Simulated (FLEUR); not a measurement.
Records of electronic-structure calculations.

```json
{"subject": "Magnetic state of TbMg from several starts", "lattice_ang": [[3.778, 0.0, 0.0], [0.0, 3.778, 0.0], [0.0, 0.0, 3.778]], "atoms": [["Tb", 0.5, 0.5, 0.5], ["Mg", 0.0, 0.0, 0.0]], "method": "PBE with U = 4.3 eV, J = 0.7 eV on Tb f; all-electron FLAPW, Dirac cores, scalar-relativistic bands (and 1 further level or step)", "program": "FLEUR MaX-R8.1", "settings_of_one_run": "kmax 3.6 1/bohr, gmax 10.8 1/bohr, muffin tin radii Tb: 2.8, Mg: 2.8 bohr, lmax Tb: [10, 8], Mg: [10, 8], hist occupations, smearing width 0.05 eV, mixer Anderson, mixing 0.05, max iterations 130, stop 0.0001 me/bohr³, collinear spin, 6×6×6 k-mesh, double counting FLL, mesh matched on, seeded occupations whole cubic f orbitals, Hund's first rule, starting moments 6 0 μB", "cost": "4 runs, 5.6 min in all on 4 MPI ranks of Intel Xeon Platinum 8375C at 2.90GHz (Ice Lake), shared host (the runs of this entry)", "notes": "The run is spin-polarised, with a total moment of 6.76 μB a cell. Known weakness: open f shell state may not be lowest. The f shell was seeded by Hund’s rules, so the run need not end in the lowest state; crystal-field states that mix several m can carry less. Only 3 starts were tried; other patterns of signs, canted and longer-period orders were not.", "results": {"lowest_state_found": "ferromagnetic (initial ferro +)", "largest_site_spin_moment": "6.33 μB", "next_finished_state": "antiferromagnetic, 32.7 meV a seeded atom higher", "orbital_moment_on_the_atom_of_largest_spin_along_its_spin_spin_orbit_run": "3.17 μB", "spin_plus_orbital_moment": "Tb 9.13 μB"}}
```

[Logs and program files are shortened in this print: banners, set-up blocks, solver, clock and traceback lines can be left out without a mark of their own.]

[Logs are printed without paths, hosts, clocks, repeated set-up lines and the standing remarks that a program may print on its own settings, such as how far it seeks lower states.]

[Hosts, paths, dates, database ids (printed as entryN), source tags and the programs' standing remarks are cut or masked in the printed files.]

[Where a cell is said to come from a database of computed structures, the database is the Materials Project.]
